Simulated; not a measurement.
# What other settings do to the phonons of CeS (Fm-3m), part 2 of 2

Which inputs matter for the phonons of CeS (Fm-3m), and which break the run?

DFT LDA+U, scalar-relativistic, plane waves, PAW.

So far, highest frequency on the path or at a solved wavevector (cm⁻¹): step 3 (response at finite wavevector) 339.

**5. Test: listed wavevectors**

The change under test: listed wavevectors. Wavevectors can be solved one by one, with no interpolation.

input.yaml reads:

```yaml
crystal:
  lattice:
    - [0.0, 2.7680615378, 2.7680615378]
    - [2.7680615378, 0.0, 2.7680615378]
    - [2.7680615378, 2.7680615378, 0.0]
  atoms:
    - { symbol: Ce, position: [0.0, 0.0, 0.0] }
    - { symbol: S, position: [0.5, 0.5, 0.5] }
kpoints:
  mp_grid: { grid: [16, 16, 16] }
hamiltonian:
  xc: lda
  hubbard: { sites: [{ species: Ce, l: f, u_eff: 5.0 }] }
scf:
  occupations: { method: methfessel_paxton, width: 0.2 }
  convergence: { dr2_threshold: 1.0e-10 }
output:
  eigenvalues: true
phonons:
  method: dfpt
  qpoints: [[0.5, 0, 0], [0.5, 0.5, 0], [0.25, 0, 0]]
```

Started as:

```bash
dft run input.yaml --threads 4 --pin off --max-ram 14336MiB --backend cpu --events-out ev --progress --plain --runs-dir out
```

Numbers of over 12 decimals in the logs are rounded to 6 here.

Log:

```text
Ce: projections on atomic orbitals take those of the free atom [Kr 4d10] 4f1 5s2 5p6 5d1 6s2, of charge +0.00 (hamiltonian.pseudopotentials.projection_atoms); the dataset's partial waves leave at most 1.4e-5 of an orbital's norm unspanned inside its sphere
S: projections on atomic orbitals take those of the free atom [Ne] 3s2 3p4, of charge +0.00 (hamiltonian.pseudopotentials.projection_atoms); the dataset's partial waves leave at most 1.6e-7 of an orbital's norm unspanned inside its sphere
band count auto-derived: 19, from the close of a first SCF at 13 (N_el = 18.0; filled up to band 9; 13 by the electrons, moments and atoms)
Engine: dft, aarch64-unknown-linux-gnu
Pseudopotentials: kind: paw
Pseudopotential: Ce, paw, valence charge 12, recommended cutoff 420 eV (normal), Ce.paw
Pseudopotential: S, paw, valence charge 6, recommended cutoff 420 eV (normal), S.paw
Functional definition: SPW92
  exchange = slater_x
  correlation = pw_c
Crystal: 2 atoms, lattice volume = 42.419 Å³
Basis set: ecut = 420 eV, 869 PW (Γ), exchange–correlation on 54×54×54 points (8 copies of the dense FFT grid, shifted against one another)
Bands: 13, of which v1, the nominal top of the filled ones, is band 9 counted from 1 (8 counted from 0)
Symmetry: 48 space group operations
k-points: 349 of 4096 (irreducible under 8 space group operations, time reversal used)
Non-local potential: Ce, projectors of the file, l = 0: 3, l = 1: 2, l = 2: 2, l = 3: 3
Non-local potential: S, projectors of the file, l = 0: 2, l = 1: 2, l = 2: 2
PAW form: soft (Blöchl's): semilocal exchange-correlation on the pseudo side does not see the compensation charge
PAW frozen core: Ce, regenerated for the run's functional, and the local potential with it (the file was generated under x = pbe(κ = 0.804, μ = 0.219515), c = pbe(β = 0.066725))
PAW frozen core: S, regenerated for the run's functional, and the local potential with it (the file was generated under x = pbe(κ = 0.804, μ = 0.219515), c = pbe(β = 0.066725))
PAW one-centre angular grid: Ce, 590 points (default); XC on 64 Gauss nodes
PAW one-centre angular grid: S, 110 points (default); XC on 64 Gauss nodes
Initial density: superposition of atomic densities (chi_scale 0.1, normalization cell, long waves kept (reshape's long-wave potential 0.00 eV rms))
Initial wavefunctions: pseudopotential atomic-orbital guess
Functional: x = slater, c = lda
SCF iter   1: F=—  HF=-7272.837458 eV  |F-HF|=—  |Δ(HF+E_count)|=         —  Δρ=2.01e-1  dr2=9.71e0  ethr=3.10e-3  ⟨swp⟩=4.9  Hψ=25312  notcnv=0
preconditioner: auto → Kerker (q_TF=auto, 2.365 Å⁻¹)  [metal: Δε(μ)=0.010 eV  Ē_g=13.594 eV  σ=0.200 eV  W_gap=0.04  n_scr=14 (ndim 8)  ℏωp=22.8 eV  f_vac=0.002  D(μ)=1.12/eV (n_scr^D=8)]
SCF iter   2: F=—  HF=-7269.180830 eV  |F-HF|=—  |Δ(HF+E_count)|=    3.66e0  S|Δr|=    0.00e0  Δρ=7.96e-2  dr2=9.17e-1  ethr=3.10e-3  ⟨swp⟩=7.1  Hψ=19936  notcnv=0  defer=62
[...]
SCF 1, on 13 bands, converged in 17 iterations: F = -7269.009189 eV; the run's SCF on all bands comes behind
  greatest PAW one-centre occupation: 0.986 electrons in one spin orbital (limit 2), on the Ce atom at site 0 (counted from 0), in its partial waves of l = 0
Bands: 19, of which v1, the nominal top of the filled ones, is band 9 counted from 1 (8 counted from 0)
Initial density: handed on by an earlier stage of this run
iter 1 solved again at ethr=1.88e-6 eV; its pass at ethr=3.10e-3 eV (dr2=3.39e-4 eV) is discarded
SCF iter   1: F=—  HF=-7269.009180 eV  |F-HF|=—  |Δ(HF+E_count)|=         —  Δρ=5.94e-6  dr2=1.30e-8  ethr=1.88e-6  ⟨swp⟩=2.1  Hψ=112322  notcnv=0
automatic band count: the SCF goes on with 29 bands, as 19 were too few: they end inside the smearing window of the response
eigensolver tolerance schedule: the retry pair's looser diagonalisation over-reported the residual by 25964.10 of it (diagonalisation noise at an unbounded share of the residual, at the tolerance the schedule requests for it); recorded, not acted on — ethr = c·dr2/N_el stays at c = 1.0e-1
preconditioner: auto → Kerker (q_TF=auto, 2.365 Å⁻¹)  [metal: Δε(μ)=0.007 eV  Ē_g=17.041 eV  σ=0.200 eV  W_gap=0.03  n_scr=14 (ndim 8)  ℏωp=22.8 eV  f_vac=0.004  D(μ)=2.80/eV (n_scr^D=26)]
SCF iter   2: F=—  HF=-7269.009182 eV  |F-HF|=—  |Δ(HF+E_count)|=   1.57e-6  S|Δr|=    0.00e0  Δρ=7.54e-6  dr2=2.10e-8  ethr=7.25e-11  ⟨swp⟩=3.0  Hψ=16197  notcnv=0
SCF iter   3: F=—  HF=-7269.009182 eV  |F-HF|=—  |Δ(HF+E_count)|=   5.52e-9  S|Δr|=    0.00e0  Δρ=3.17e-6  dr2=3.49e-9  ethr=7.25e-11  ⟨swp⟩=2.4  Hψ=14548  notcnv=0
SCF iter   4: F=—  HF=-7269.009182 eV  |F-HF|=—  |Δ(HF+E_count)|=   8.83e-9  S|Δr|=    0.00e0  Δρ=1.06e-6  dr2=4.02e-10  ethr=1.94e-11  ⟨swp⟩=1.0  Hψ=10121  notcnv=0
SCF iter   5: F=—  HF=-7269.009182 eV  |F-HF|=—  |Δ(HF+E_count)|=  3.27e-10  S|Δr|=    0.00e0  Δρ=6.17e-7  dr2=1.28e-10  ethr=2.23e-12  ⟨swp⟩=1.0  Hψ=10121  notcnv=0
SCF iter   6: F=-7269.009182 eV  HF=-7269.009182 eV  |F-HF|=1.82e-12  |Δ(HF+E_count)|=  5.46e-12  S|Δr|=    0.00e0  Δρ=7.20e-8  dr2=2.15e-12  ethr=1.00e-12  ⟨swp⟩=6.6  Hψ=32260  notcnv=0
SCF 2 converged in 6 iterations: F = -7269.009182 eV  dr2 = 2.15e-12
DFPT response loops at Γ: preconditioner auto → Kerker (q_TF=auto, 2.365 Å⁻¹) (partly filled bands, converged f_vac=0.004); β = 1.00, the filter's whole step (`scf.mixing.beta` (0.50) is not read by the response loops under this deck's `scf.mixing.preconditioner`; to damp them name `kerker` or `kerker_dos`, under which they read `scf.mixing.beta`, and type it under 1.00, their step now; both keys bind the ground state too); Broyden in place of MSR1
NSCF: frozen V_eff on 145 k-points
NSCF: frozen V_eff on 834 k-points
DFPT response loops at q = (0.5, 0, 0) (fractional): preconditioner auto → Kerker (q_TF=auto, 2.365 Å⁻¹) (partly filled bands, converged f_vac=0.004); β = 1.00, the filter's whole step (`scf.mixing.beta` (0.50) is not read by the response loops under this deck's `scf.mixing.preconditioner`; to damp them name `kerker` or `kerker_dos`, under which they read `scf.mixing.beta`, and type it under 1.00, their step now; both keys bind the ground state too); Anderson in place of MSR1; while a model of the screening serves, it and β = 1 on shorter waves in the place of filter and β
NSCF: frozen V_eff on 698 k-points
DFPT response loops at q = (0.5, 0.5, 0) (fractional): mixed as the last ones told, above
NSCF: frozen V_eff on 1632 k-points
DFPT response loops at q = (0.25, 0, 0) (fractional): mixed as the last ones told, above
```

Run time: 4.4 min. Hardware: 4 threads of Arm Neoverse V2, shared host; peak memory 5.6 GiB.

The run was cut off at the time limit after its SCF cycle had converged; no result of it is taken.

The program's message: “Warning: RAYON”

**6. Test: a typed displacement of 0.0005 Å**

The change under test: a typed displacement of 0.0005 Å. A short step drowns in force noise and a long one picks up anharmonic terms. Against the base run the input also has finite displacements, to which this key belongs, in place of linear response, in a 2×2×2 supercell.

input.yaml, the sections that differ from step 5:

```yaml
scf:
  occupations: { method: methfessel_paxton, width: 0.2 }
phonons:
  method: fd
  supercell: [2, 2, 2]
  temperatures: { t_max: 1000, t_step: 50 }
  qpath:
    path:
      - [[0.0, 0.0, 0.0], [0.5, 0.0, 0.5], [0.625, 0.25, 0.625]]
      - [[0.375, 0.375, 0.75], [0.0, 0.0, 0.0], [0.5, 0.5, 0.5], [0.5, 0.25, 0.75], [0.5, 0.0, 0.5]]
    npoints: 10
  amplitude: 0.0005
# crystal, kpoints, hamiltonian, output: as in step 5
```

Log:

```text
Ce: projections on atomic orbitals take those of the free atom [Kr 4d10] 4f1 5s2 5p6 5d1 6s2, of charge +0.00 (hamiltonian.pseudopotentials.projection_atoms); the dataset's partial waves leave at most 1.4e-5 of an orbital's norm unspanned inside its sphere
S: projections on atomic orbitals take those of the free atom [Ne] 3s2 3p4, of charge +0.00 (hamiltonian.pseudopotentials.projection_atoms); the dataset's partial waves leave at most 1.6e-7 of an orbital's norm unspanned inside its sphere
band count auto-derived: 19, from the close of a first SCF at 13 (N_el = 18.0; filled up to band 9; 13 by the electrons, moments and atoms)
Engine: dft, aarch64-unknown-linux-gnu
Pseudopotentials: kind: paw
Pseudopotential: Ce, paw, valence charge 12, recommended cutoff 420 eV (normal), Ce.paw
Pseudopotential: S, paw, valence charge 6, recommended cutoff 420 eV (normal), S.paw
Functional definition: SPW92
  exchange = slater_x
  correlation = pw_c
Crystal: 16 atoms, lattice volume = 339.349 Å³
Basis set: ecut = 420 eV, 6615 PW (Γ)
Bands: 104, of which v1, the nominal top of the filled ones, is band 72 counted from 1 (71 counted from 0)
Symmetry: 384 space group operations
k-points: 29 of 512
Non-local potential: Ce, projectors of the file, l = 0: 3, l = 1: 2, l = 2: 2, l = 3: 3
Non-local potential: S, projectors of the file, l = 0: 2, l = 1: 2, l = 2: 2
PAW form: soft (Blöchl's): semilocal exchange-correlation on the pseudo side does not see the compensation charge
PAW frozen core: Ce, regenerated for the run's functional, and the local potential with it (the file was generated under x = pbe(κ = 0.804, μ = 0.219515), c = pbe(β = 0.066725))
PAW frozen core: S, regenerated for the run's functional, and the local potential with it (the file was generated under x = pbe(κ = 0.804, μ = 0.219515), c = pbe(β = 0.066725))
PAW one-centre angular grid: Ce, 590 points (default); XC on 64 Gauss nodes
PAW one-centre angular grid: S, 110 points (default); XC on 64 Gauss nodes
Initial density: superposition of atomic densities (chi_scale 0.1, normalization cell, long waves of neutral atoms under a Hubbard term (reshape's long-wave potential 0.00 eV rms, cloud 3.09 Å wide))
Initial wavefunctions: pseudopotential atomic-orbital guess
Functional: x = slater, c = lda
SCF iter   1: F=—  HF=-58182.706026 eV  |F-HF|=—  |Δ(HF+E_count)|=         —  Δρ=2.02e-1  dr2=7.78e1  ethr=3.10e-3  ⟨swp⟩=8.1  Hψ=15809  notcnv=0
preconditioner: auto → Kerker (q_TF=auto, 2.365 Å⁻¹)  [metal: Δε(μ)=0.010 eV  Ē_g=13.577 eV  σ=0.200 eV  W_gap=0.04  n_scr=64 (ndim 8)  ℏωp=22.8 eV  f_vac=0.002  D(μ)=8.92/eV (n_scr^D=58)]
SCF iter   2: F=—  HF=-58153.441545 eV  |F-HF|=—  |Δ(HF+E_count)|=    2.93e1  S|Δr|=    0.00e0  Δρ=7.98e-2  dr2=7.39e0  ethr=3.10e-3  ⟨swp⟩=22.6  Hψ=31398  notcnv=0  defer=359
SCF iter   3: F=—  HF=-58153.533874 eV  |F-HF|=—  |Δ(HF+E_count)|=   9.23e-2  S|Δr|=    0.00e0  Δρ=7.22e-2  dr2=1.77e1  ethr=3.10e-3  ⟨swp⟩=17.4  Hψ=25003  notcnv=1  defer=105  recentre
SCF iter   4: F=—  HF=-58166.567440 eV  |F-HF|=—  |Δ(HF+E_count)|=    1.30e1  S|Δr|=    0.00e0  Δρ=1.24e-1  dr2=4.68e1  ethr=3.10e-3  ⟨swp⟩=9.2  Hψ=17426  notcnv=1  defer=10
SCF iter   5: F=—  HF=-58153.111118 eV  |F-HF|=—  |Δ(HF+E_count)|=    1.35e1  S|Δr|=    0.00e0  Δρ=4.22e-2  dr2=5.86e0  ethr=3.10e-3  ⟨swp⟩=14.1  Hψ=19382  notcnv=0  defer=229
SCF iter   6: F=—  HF=-58152.162572 eV  |F-HF|=—  |Δ(HF+E_count)|=   9.49e-1  S|Δr|=    0.00e0  Δρ=1.63e-2  dr2=8.54e-1  ethr=3.10e-3  ⟨swp⟩=12.8  Hψ=14551  notcnv=0  defer=65
SCF iter   7: F=—  HF=-58152.153358 eV  |F-HF|=—  |Δ(HF+E_count)|=   9.21e-3  S|Δr|=    0.00e0  Δρ=1.42e-2  dr2=6.37e-1  ethr=5.93e-4  ⟨swp⟩=4.3  Hψ=5235  notcnv=0  defer=7
SCF iter   8: F=—  HF=-58152.077277 eV  |F-HF|=—  |Δ(HF+E_count)|=   7.61e-2  S|Δr|=    0.00e0  Δρ=3.08e-3  dr2=3.05e-2  ethr=4.42e-4  ⟨swp⟩=3.1  Hψ=5057  notcnv=0  defer=1
SCF iter   9: F=—  HF=-58152.075029 eV  |F-HF|=—  |Δ(HF+E_count)|=   2.25e-3  S|Δr|=    0.00e0  Δρ=1.94e-3  dr2=1.18e-2  ethr=2.12e-5  ⟨swp⟩=11.9  Hψ=12873  notcnv=0
SCF iter  10: F=—  HF=-58152.073738 eV  |F-HF|=—  |Δ(HF+E_count)|=   1.29e-3  S|Δr|=    0.00e0  Δρ=5.04e-4  dr2=7.78e-4  ethr=8.21e-6  ⟨swp⟩=5.4  Hψ=5242  notcnv=0
[...]
SCF 1, on 104 bands, converged in 14 iterations: F = -58152.073475 eV; the run's SCF on all bands comes behind
  greatest PAW one-centre occupation: 0.986 electrons in one spin orbital (limit 2), on the Ce atom at site 14 (counted from 0), in its partial waves of l = 0
Bands: 152, of which v1, the nominal top of the filled ones, is band 72 counted from 1 (71 counted from 0)
Initial density: handed on by an earlier stage of this run
[...]
eigensolver tolerance schedule: the retry pair's looser diagonalisation over-reported the residual by 7079.04 of it (diagonalisation noise at an unbounded share of the residual, at the tolerance the schedule requests for it); recorded, not acted on — ethr = c·dr2/N_el stays at c = 1.0e-1
preconditioner: auto → Kerker (q_TF=auto, 2.365 Å⁻¹)  [metal: Δε(μ)=0.007 eV  Ē_g=11.868 eV  σ=0.200 eV  W_gap=0.03  n_scr=64 (ndim 8)  ℏωp=22.8 eV  f_vac=0.004  D(μ)=22.43/eV (n_scr^D=258)]
[...]
SCF 2 converged in 7 iterations: F = -58152.073446 eV  dr2 = 1.31e-12
[...]
Bands: 13, of which v1, the nominal top of the filled ones, is band 9 counted from 1 (8 counted from 0)
Symmetry: 48 space group operations
k-points: 145 of 4096
[...]
SCF 3, on 13 bands, converged in 2 iterations: F = -7269.009189 eV; the run's SCF on all bands comes behind
[...]
Bands: 19, of which v1, the nominal top of the filled ones, is band 9 counted from 1 (8 counted from 0)
[...]
eigensolver tolerance schedule: the retry pair's looser diagonalisation over-reported the residual by 1388.98 of it (diagonalisation noise at 0.23 of the residual, at the tolerance the schedule requests for it); recorded, not acted on — ethr = c·dr2/N_el stays at c = 1.0e-1
[...]
SCF 4 converged in 2 iterations: F = -7269.009182 eV  dr2 = 4.78e-8
phonons: the bands overlap, so this run is a metal and interpolates without the dipole-dipole term. If the crystal is really an insulator or semiconductor, its LO-TO splitting is missing
Symmetry: 8 space group operations
k-points: 59 of 512 (time reversal used)
[...]
SCF 5 converged in 21 iterations: F = -58152.073445 eV  dr2 = 2.04e-13
[...]
```

Wall time 5.9 min (4 threads); peak memory 4.3 GiB.

The run was cut off at the time limit after its SCF cycle had converged; no result of it is taken.

The program's message: “Warning: RAYON”

**7. Results**

```json
{
  "highest optical mode at the zone centre (no LO-TO term), base": "297 cm⁻¹",
  "lowest optical zone-centre mode, base": "297 cm⁻¹"
}
```

With Raman on, field off the run was refused at the start: Raman tensors without the field response. With listed wavevectors the run was stopped at its time limit after 263 s, which says nothing on the setting. With a typed displacement of 0.0005 Å the run was stopped at its time limit after 351 s, which says nothing on the setting. With no gap, or one that is small against the smearing, the frequencies hang on the k mesh and the smearing, most of all near Kohn anomalies. The phonon runs are without spin polarisation, although Ce often carries a moment. Spin-orbit coupling is left out, which can matter for the heavy elements here. A phonon run warned that its eigensolver left some bands unconverged in a pass. These are harmonic frequencies at zero temperature: anharmonic shifts, linewidths and thermal expansion are left out.

[Logs are printed without paths, hosts, clocks, repeated set-up lines and the standing remarks that a program may print on its own settings, such as how far it seeks lower states.]

[Hosts, paths, dates, database ids (printed as entryN), source tags and the programs' standing remarks are cut or masked in the printed files.]
